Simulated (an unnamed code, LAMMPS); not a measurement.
**liquid methanol at 298 K (108 atoms): close-ups with forces and charges**

Density of this cell: 0.791 g/cm³. The cell holds 108 atoms: 18 C, 18 O and 72 H. Its edges and angles: a = 10.658 Å, b = 10.658 Å, c = 10.658 Å, α = 90.0°, β = 90.0°, γ = 90.0°. 18 methanol placed at random, at 0.791 g/cm³; overlaps pushed apart, then 10 ps at 398 K with MMFF94 bonds, angles, torsions, charges and radii (Halgren, J. Comput. Chem. 17, 490 (1996)) in harmonic and 12-6 forms. Snapshot after 20 ps at 298 K and fixed volume. The starting density is a measured one.

Computed with the unnamed code: Kohn-Sham DFT, PBE+D4, PAW (set soft_2), plane waves; cutoff 420 eV, Γ point, fixed occupations. Geometry: the geometry as built.

The whole cell was solved; only parts of it are printed.

A closer look about C61, which bears the longest force: 24 atoms, nearest first, numbered in the order of the input, with positions taken from that point.

```csv
atom,x,y,z,distance (Å),bonds,Löwdin charge (e),Fx,Fy,Fz (eV/Å)
C61,0.00,0.00,0.00,0.00,4,-0.24,-0.22,-1.05,2.90
H64,-0.31,0.71,-0.69,1.04,1,0.22,-0.41,1.15,-1.81
H65,0.69,0.49,0.71,1.10,1,0.17,0.19,0.11,-0.11
H63,-0.88,-0.29,0.60,1.10,1,0.18,-0.15,0.37,-0.03
O62,0.52,-1.17,-0.56,1.40,2,-0.52,1.00,-1.16,-0.50
H66,0.58,-1.88,0.16,1.97,1,0.38,-0.20,0.39,-0.75
H88,0.30,-1.78,2.30,2.92,1,0.17,-0.08,0.53,0.95
H36,2.39,-1.23,-1.28,2.98,1,0.39,0.06,0.46,0.63
H4,0.86,-0.08,-3.28,3.39,1,0.20,0.01,-0.78,1.21
H90,-0.77,-3.27,0.90,3.47,1,0.38,-0.32,0.08,0.09
O74,-2.97,-0.41,2.00,3.60,2,-0.53,-0.60,0.21,-1.62
O86,0.16,-3.41,1.18,3.61,2,-0.53,0.35,-0.84,-1.39
H78,-3.01,0.58,1.92,3.62,1,0.38,0.01,-0.30,-0.99
H42,-2.82,-2.06,1.12,3.67,1,0.40,0.16,0.82,0.52
O38,-2.41,-2.82,0.68,3.77,2,-0.50,0.67,-0.14,0.61
C85,0.30,-2.86,2.45,3.78,4,-0.21,1.11,0.27,-0.23
O104,-2.68,2.29,1.46,3.81,2,-0.52,0.37,-2.18,-0.46
H77,-1.65,-0.10,3.45,3.83,1,0.18,-0.54,-0.56,0.94
H95,3.44,0.21,1.67,3.83,1,0.21,-1.61,0.59,-0.53
O32,3.37,-1.36,-1.22,3.83,2,-0.51,-1.10,1.96,1.61
H29,0.22,2.30,3.12,3.88,1,0.19,-1.28,0.23,-0.37
H28,1.10,0.88,3.65,3.91,1,0.21,0.19,-0.77,0.06
H96,3.43,-1.80,0.55,3.92,1,0.40,-0.43,-0.60,-1.69
H81,-1.24,-2.16,-3.03,3.92,1,0.19,0.21,0.23,-0.65
```

The column of bonds counts only the pairs H-C within 1.34 Å, H-O within 1.21 Å, C-O within 1.73 Å; other neighbours, such as metal atoms beside each other in a compound, aren't counted, and periodic images can show an atom twice.

A closer look about H94, picked at random: 46 atoms, nearest first, numbered in the order of the input, with positions taken from that point.

```csv
atom,x,y,z,distance (Å),bonds,Löwdin charge (e),Fx,Fy,Fz (eV/Å)
H94,0.00,0.00,0.00,0.00,1,0.20,1.06,-0.41,1.47
C91,-0.31,-0.12,-1.00,1.05,4,-0.25,0.95,-0.48,-1.70
H95,-1.00,0.67,-1.08,1.62,1,0.21,-1.61,0.59,-0.53
H93,0.48,0.08,-1.76,1.83,1,0.19,0.13,0.20,0.78
O92,-0.76,-1.46,-1.28,2.09,2,-0.52,-0.20,1.05,1.50
H57,0.44,-1.90,1.19,2.29,1,0.18,0.90,-0.64,0.21
H53,1.09,2.26,1.13,2.75,1,0.20,0.47,-1.55,-0.82
H96,-1.01,-1.35,-2.20,2.77,1,0.40,-0.43,-0.60,-1.69
H60,-0.73,-2.77,-0.28,2.88,1,0.38,0.20,0.15,-0.31
H76,2.77,0.38,1.11,3.01,1,0.17,-0.15,-0.06,1.34
C55,0.82,-2.92,0.90,3.16,4,-0.21,-1.62,-0.34,-0.12
O74,3.24,0.05,-0.75,3.33,2,-0.53,-0.60,0.21,-1.62
H58,1.65,-2.91,0.21,3.35,1,0.20,0.85,0.41,-0.06
H78,3.20,1.04,-0.83,3.46,1,0.38,0.01,-0.30,-0.99
O56,-0.28,-3.53,0.18,3.54,2,-0.53,-0.65,-0.37,-0.06
H52,-0.21,3.04,1.87,3.58,1,0.20,-0.37,0.39,0.70
C49,0.76,3.22,1.42,3.60,4,-0.24,0.09,0.80,-1.19
C73,3.56,-0.14,0.59,3.62,4,-0.21,1.18,1.14,-0.47
O26,-2.20,2.89,0.17,3.64,2,-0.54,0.93,1.11,-0.85
H28,-3.35,1.33,0.90,3.71,1,0.21,0.19,-0.77,0.06
H75,3.61,-1.20,0.78,3.88,1,0.19,0.05,-0.64,0.56
H51,0.62,3.84,0.51,3.92,1,0.17,-0.18,-0.25,0.14
H42,3.39,-1.60,-1.63,4.09,1,0.40,0.16,0.82,0.52
H3,-2.43,0.69,3.25,4.11,1,0.18,-0.79,-0.38,0.39
H59,0.98,-3.62,1.73,4.13,1,0.20,0.42,0.58,0.22
H89,-3.17,-2.73,0.12,4.19,1,0.19,0.00,0.21,-0.08
O32,-1.07,-0.90,-3.97,4.21,2,-0.51,-1.10,1.96,1.61
C25,-3.35,2.40,0.86,4.21,4,-0.23,1.29,1.23,-0.37
H88,-4.14,-1.32,-0.45,4.37,1,0.17,-0.08,0.53,0.95
H65,-3.75,0.94,-2.04,4.37,1,0.17,0.19,0.11,-0.11
H45,1.85,1.42,3.76,4.42,1,0.18,-0.51,0.54,0.43
H30,-2.13,3.88,0.36,4.45,1,0.37,-0.24,-1.55,-0.02
H70,-2.04,-3.19,2.46,4.52,1,0.16,0.05,-0.81,1.38
H18,-0.55,-4.18,-1.64,4.53,1,0.39,0.66,1.13,0.41
H17,-0.58,4.21,-1.57,4.53,1,0.16,0.82,0.32,0.37
H36,-2.05,-0.77,-4.02,4.58,1,0.39,0.06,0.46,0.63
H77,4.56,0.36,0.70,4.63,1,0.18,-0.54,-0.56,0.94
O104,3.54,2.75,-1.29,4.66,2,-0.52,0.37,-2.18,-0.46
H27,-3.22,2.87,1.81,4.68,1,0.18,-0.79,-0.13,1.44
O50,1.80,3.75,2.20,4.71,2,-0.51,-0.88,0.45,1.18
H106,1.96,3.93,-1.71,4.71,1,0.18,0.07,0.46,-0.64
H41,2.08,-3.04,-2.94,4.72,1,0.18,-0.71,1.01,0.28
C85,-4.14,-2.40,-0.30,4.79,4,-0.21,1.11,0.27,-0.23
H48,3.39,2.25,2.54,4.79,1,0.40,0.43,-0.08,0.32
H66,-3.86,-1.42,-2.59,4.86,1,0.38,-0.20,0.39,-0.75
H108,3.65,3.19,-0.44,4.87,1,0.39,0.18,0.77,0.98
```

The column of bonds counts only the pairs H-C within 1.34 Å, H-O within 1.21 Å, C-O within 1.73 Å; other neighbours, such as metal atoms beside each other in a compound, aren't counted, and periodic images can show an atom twice.

Length of the force by element:

```
element  coordination  atoms  mean length of the force (eV/Å)  spread  least  most
      C           all     18                             1.89   0.529  0.868  3.10
      H           all     72                             1.03   0.494  0.140  2.37
      O           all     18                             1.48   0.520  0.749  2.76
```

Löwdin charges by element (they lack the spilled electrons, 0.035 e an atom on average):

| element | coordination | atoms | mean charge (e) | spread | least | most |
| --- | --- | --- | --- | --- | --- | --- |
| C | all | 18 | -0.222 | 0.0155 | -0.251 | -0.195 |
| H | all | 72 | 0.238 | 0.0868 | 0.143 | 0.401 |
| O | all | 18 | -0.520 | 0.0129 | -0.542 | -0.498 |

The force components of 0.80 eV/Å r.m.s. hold both thermal displacement and the mismatch between the potential that made the cell and DFT, above all in bond lengths inside molecules. The network of contacts between molecules at the start is that of the classical potential that made the cell, and needn't be the one that DFT or experiment would give. Only the Γ point is sampled, in a cell whose shortest periodic width is 11 Å. The Löwdin charges lack the electrons that the projection spills, 0.035 e an atom on average.

The run (unnamed code, SCF and DOS, PBE+D4, H4CO, 108 atoms, k-mesh 1×1×1, cutoff 420 eV) took 9.6 s on 4 threads of Intel Xeon Platinum 8375C at 2.90GHz (Ice Lake), shared host.

[Logs are printed without paths, hosts, clocks, repeated set-up lines and the standing remarks that a program may print on its own settings, such as how far it seeks lower states.]

[Hosts, paths, dates, database ids (printed as entryN), source tags and the programs' standing remarks are cut or masked in the printed files.]

[The MMFF94 radii named for the starting cell were scaled by 0.96; in molecules described by MMFF94, hydrogen bound to N, O or S took a small fixed 12-6 site in their place.]
